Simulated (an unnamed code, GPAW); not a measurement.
# Bands by layer and vacuum level of the (100) face of wurtzite AlN (16-atom slab), part 3 of 4

Aim: the bands that angle-resolved photoemission would see on the (100) face of wurtzite AlN (16-atom slab), and the vacuum level.

The unnamed code and GPAW 26.7.0; DFT, PBE, plane-wave PAW, default files, scalar-relativistic (the session's first sound run).

So far, gap on the k-mesh (eV): step 2 (the crystal that the slab is cut from) 4.21.

## (4) Layer-resolved bands, DOS and potential (continued)

The intensity has structure finer than the step of the table below, so its rows give means over 1 eV, whole bins alone (the curve runs from -17.1 to 1.41 eV). Peaks (eV: height): Al K-beta -13.2: 86.7, -4.9: 83.9, -2.3: 100.0; Al K-beta, E along x -13.0: 95.1, -2.2: 111; Al K-beta, E along y -13.0: 97.6, -4.8: 90.5, -1.4: 98.0; Al K-beta, E along z -13.4: 69.8, -2.6: 112; Al L2,3 -14.1: 37.1, -5.0: 99.9.

Shapes are the site's partial DOS without matrix elements, which overweights lines from ligand s bands. Table of intensity by emission energy less the core level's binding energy, zero at the valence-band maximum; means over each step; 7 of 9 lines; values in % of the unpolarised maximum:

| emission energy less the core level's binding energy (eV) | Al K-beta | Al K-beta, E along x | Al K-beta, E along y | Al K-beta, E along z | Al L2,3 | N K | N K, E along x |
| --- | --- | --- | --- | --- | --- | --- | --- |
| -16 | 16.2 | 17.5 | 17.1 | 14.1 | 9.69 | 0.174 | 0.170 |
| -15 | 40.4 | 44.1 | 41.7 | 35.2 | 27.5 | 0.304 | 0.289 |
| -14 | 73.3 | 81.6 | 75.8 | 62.4 | 36.5 | 0.469 | 0.433 |
| -13 | 84.5 | 93.7 | 94.9 | 64.9 | 30.6 | 0.586 | 0.460 |
| -12 | 55.9 | 67.5 | 62.6 | 37.5 | 17.1 | 0.571 | 0.443 |
| -11 | 20.8 | 25.4 | 22.9 | 14.3 | 5.32 | 0.429 | 0.415 |
| -10 | 9.97 | 11.6 | 10.8 | 7.53 | 2.69 | 0.501 | 0.523 |
| -9 | 7.03 | 7.77 | 7.53 | 5.79 | 2.14 | 0.715 | 0.765 |
| -8 | 7.05 | 7.39 | 7.46 | 6.29 | 2.50 | 1.20 | 1.31 |
| -7 | 11.6 | 11.5 | 12.4 | 10.9 | 5.26 | 2.83 | 3.18 |
| -6 | 40.0 | 39.0 | 41.9 | 39.0 | 36.6 | 15.7 | 18.3 |
| -5 | 80.1 | 75.8 | 85.2 | 79.4 | 93.2 | 40.8 | 41.9 |
| -4 | 74.7 | 69.9 | 78.0 | 76.2 | 61.2 | 38.5 | 41.1 |
| -3 | 89.4 | 92.7 | 75.1 | 101 | 42.7 | 50.4 | 56.5 |
| -2 | 99.6 | 108 | 87.2 | 104 | 31.6 | 74.1 | 79.8 |
| -1 | 78.2 | 72.8 | 78.1 | 83.6 | 16.5 | 85.0 | 84.1 |
| 0 | 37.1 | 26.0 | 26.2 | 59.3 | 4.53 | 42.1 | 26.4 |

Sums over each group's atoms; left-over states aren't shared out by site. Site centres, by row:

| group | element | shell | occupied states | centre of occupied part (eV) | centre up to the window's top (eV) |
| --- | --- | --- | --- | --- | --- |
| layer 1 | Al | 3s | 0.5867 | -7.134 | -1.808 |
| layer 1 | Al | 3p | 1.239 | -6.683 | 0.1146 |
| layer 1 | N | 2s | 1.437 | -11.4 | -9.071 |
| layer 1 | N | 2p | 4.608 | -1.549 | -1.031 |
| layer 2 | Al | 3s | 0.5551 | -7.158 | -5.074 |
| layer 2 | Al | 3p | 1.347 | -6.787 | -2.321 |
| layer 2 | N | 2s | 1.411 | -13.03 | -9.597 |
| layer 2 | N | 2p | 4.634 | -3.263 | -2.672 |
| layer 3 | N | 2s | 1.414 | -12.14 | -9.169 |
| layer 3 | N | 2p | 4.62 | -2.394 | -2.018 |
| layer 3 | Al | 3s | 0.5626 | -7.407 | -4.963 |
| layer 3 | Al | 3p | 1.356 | -7.43 | -1.973 |
| middle | Al | 3s | 1.121 | -7.294 | -5.187 |
| middle | Al | 3p | 2.692 | -7.28 | -1.972 |
| middle | N | 2s | 2.8 | -12.57 | -9.396 |
| middle | N | 2p | 9.261 | -2.764 | -2.312 |
| other layers | Al | 3s | 1.704 | -7.232 | -3.599 |
| other layers | Al | 3p | 3.943 | -6.976 | -1.215 |
| other layers | N | 2s | 4.263 | -12.19 | -9.283 |
| other layers | N | 2p | 13.86 | -2.404 | -1.906 |

Shapes are the site's partial DOS without matrix elements, which overweights lines from ligand s bands. Emission peaks, by row:

| line | energy (eV) | height (%) |
| --- | --- | --- |
| Al K-beta | -13.17 | 86.73 |
| Al K-beta | -4.92 | 83.97 |
| Al K-beta | -2.32 | 100 |
| Al K-beta, E along x | -13.02 | 95.1 |
| Al K-beta, E along x | -5.02 | 79.05 |
| Al K-beta, E along x | -2.22 | 111 |
| Al K-beta, E along y | -13.02 | 97.66 |
| Al K-beta, E along y | -4.82 | 90.59 |
| Al K-beta, E along y | -3.52 | 76.14 |
| Al K-beta, E along y | -1.42 | 97.97 |
| Al K-beta, E along z | -13.42 | 69.84 |
| Al K-beta, E along z | -4.97 | 82.88 |
| Al K-beta, E along z | -2.57 | 111.7 |
| Al K-beta, E along z | -0.1697 | 76.42 |
| Al L2,3 | -14.07 | 37.14 |
| Al L2,3 | -4.97 | 100 |
| Al L2,3 | -0.1197 | 6.305 |
| N K | -4.82 | 44.16 |
| N K | -1.17 | 100 |
| N K | -0.1697 | 59.58 |
| N K, E along x | -4.87 | 43.23 |
| N K, E along x | -1.22 | 94.24 |
| N K, E along y | -4.82 | 52.27 |
| N K, E along y | -3.37 | 39.5 |
| N K, E along y | -1.12 | 133.8 |
| N K, E along z | -4.77 | 37.05 |
| N K, E along z | -1.32 | 73.09 |
| N K, E along z | -0.06973 | 118.1 |

Broadened DOS, unweighted empty DOS against E, zero at the valence-band maximum; read off at these points:

| E (eV) | broadened DOS, unweighted empty DOS (states/eV/cell) |
| --- | --- |
| -0.94 | 0 |
| -0.74 | 0 |
| -0.54 | 0 |
| -0.34 | 0 |
| -0.14 | 0 |
| -0.04 | 0 |
| 0.06 | 0 |
| 0.26 | 0 |
| 0.46 | 0 |
| 0.66 | 0 |
| 0.86 | 0 |
| 1.06 | 0 |
| 1.26 | 0 |
| 1.46 | 0 |
| 1.66 | 1.3e-5 |
| 1.86 | 3.4e-4 |
| 2.06 | 0.00422 |
| 2.26 | 0.0270 |
| 2.46 | 0.105 |
| 2.66 | 0.313 |
| 2.96 | 1.16 |
| 3.16 | 1.99 |
| 3.36 | 2.71 |
| 3.56 | 3.40 |
| 3.76 | 3.97 |
| 3.96 | 3.47 |
| 4.16 | 1.88 |
| 4.36 | 0.599 |
| 4.56 | 0.295 |
| 4.76 | 0.869 |
| 4.96 | 2.35 |
| 5.16 | 4.39 |
| 5.36 | 6.04 |
| 5.56 | 6.63 |
| 5.76 | 6.26 |
| 5.96 | 6.07 |
| 6.16 | 7.09 |
| 6.36 | 8.43 |
| 6.56 | 8.35 |

The spectra weight each projected shell by its atomic cross section (Dirac–Hartree–Slater) and angular factor, for unpolarised light with the analyser at 60° from the beam. Broadening, on top of any smearing of the DOS itself: a Gaussian of 0.2 eV and a Lorentzian of 0.1 eV plus 0.08 times the binding energy (full widths), Fermi edge at 300 K. Each atom is damped by exp[−depth/(λ cos θ)], θ = 0° from the normal, λ from the universal curve. Curves are cut 10 eV under the photon energy, above any shell that the free atom's threshold puts out of reach, or at the lower edge of the window: 11.2 eV at 21.2 eV, 17.1 eV at 60 eV, 17.1 eV at 600 eV, 17.1 eV at 1486.7 eV and 17.1 eV at 8047.8 eV. Dipole terms alone, which is rough above 3 keV; no background, satellites or final-state effects.

Share of each shell in the spectrum's area (%), by photon energy:

| shell | 21.2 eV | 60 eV | 600 eV | 1486.7 eV | 8047.8 eV |
| --- | --- | --- | --- | --- | --- |
| Al 3s | 0.4 | 1.7 | 10.3 | 16.7 | 28.8 |
| Al 3p | 0.4 | 3.0 | 5.9 | 4.2 | 1.4 |
| N 2s | 0.0 | 16.8 | 62.1 | 69.1 | 67.9 |
| N 2p | 99.2 | 78.5 | 21.6 | 10.0 | 1.8 |

Regions along c: top from 13.7 to 19.5 Å, middle from 9.2 to 12.7 Å.

States with weight above 0.08 nearest the zero at X of the zone, within the window kept, -6.1 to 6.7 eV (levels that the program groups as degenerate share a row):

| E (eV) | weight, total | weight, top | weight, middle |
| --- | --- | --- | --- |
| -2.19 | 1.00 | 0.34 | 0.28 |
| -2.12 | 1.00 | 0.18 | 0.37 |
| -2.10 | 1.00 | 0.47 | 0.05 |
| -1.88 | 1.00 | 0.15 | 0.35 |
| -1.83 | 1.00 | 0.16 | 0.64 |
| -1.56 | 1.00 | 0.06 | 0.68 |
| -1.49 | 1.00 | 0.21 | 0.29 |
| -1.02 | 1.00 | 0.19 | 0.38 |
| -0.21 | 1.00 | 0.45 | 0.06 |
| -0.18 | 1.00 | 0.46 | 0.05 |

States with weight above 0.08 nearest the zero at Γ of the zone, within the window kept, -6.1 to 6.7 eV (levels that the program groups as degenerate share a row):

| E (eV) | weight, total | weight, top | weight, middle |
| --- | --- | --- | --- |
| -1.27 | 1.00 | 0.06 | 0.71 |
| -0.90 | 1.00 | 0.37 | 0.20 |
| -0.79 | 1.00 | 0.08 | 0.57 |
| -0.74 | 1.00 | 0.31 | 0.21 |
| -0.58 | 1.00 | 0.22 | 0.34 |
| -0.42 | 1.00 | 0.11 | 0.56 |
| -0.30 | 1.00 | 0.42 | 0.10 |
| -0.22 | 1.00 | 0.28 | 0.27 |
| -0.18 | 1.00 | 0.42 | 0.08 |
| -0.07 | 1.00 | 0.36 | 0.16 |

States with weight above 0.08 nearest the zero at Y of the zone, within the window kept, -6.1 to 6.7 eV (levels that the program groups as degenerate share a row):

| E (eV) | weight, total | weight, top | weight, middle |
| --- | --- | --- | --- |
| -3.27 | 2.00 | 0.55 | 0.52 |
| -2.15 | 2.00 | 0.89 | 0.14 |
| -1.93 | 2.00 | 0.46 | 0.86 |
| -1.63 | 2.00 | 0.17 | 1.20 |
| -1.44 | 2.00 | 0.10 | 1.53 |
| -1.41 | 2.00 | 0.69 | 0.42 |
| -0.99 | 2.00 | 0.23 | 0.97 |
| -0.45 | 2.00 | 0.78 | 0.24 |
| -0.20 | 2.00 | 0.71 | 0.32 |
| 3.32 | 2.00 | 0.94 | 0.04 |

States with weight above 0.08 nearest the zero at S of the zone, within the window kept, -6.1 to 6.7 eV (levels that the program groups as degenerate share a row):

| E (eV) | weight, total | weight, top | weight, middle |
| --- | --- | --- | --- |
| -5.13 | 2.00 | 0.80 | 0.28 |
| -2.94 | 2.00 | 0.62 | 0.44 |
| -2.62 | 2.00 | 0.15 | 1.25 |
| -1.91 | 2.00 | 0.42 | 0.62 |
| -1.58 | 2.00 | 0.20 | 1.41 |
| -1.58 | 2.00 | 0.83 | 0.15 |
| -1.18 | 2.00 | 0.13 | 0.96 |
| -1.13 | 2.00 | 0.78 | 0.38 |
| -0.01 | 2.00 | 0.89 | 0.14 |
| 3.95 | 2.00 | 0.77 | 0.19 |

The largest force component on a free atom is 0.023 eV/Å, so the atoms are at rest for these settings too.

Run time: 17 s on 8 threads of Arm Neoverse V2, shared host (unnamed code, SCF, states at listed k-points and DOS, PBE, AlN, 16 atoms, k-mesh 8×6×1, cutoff 420 eV).

[end of part 3 of 4]

[Hosts, paths, dates, database ids (printed as entryN), source tags and the programs' standing remarks are cut or masked in the printed files.]

[Maps of the electrostatic potential energy from the unnamed code leave out the sawtooth potential of an applied field or a dipole correction, so their vacuum need not be flat; work functions include it.]
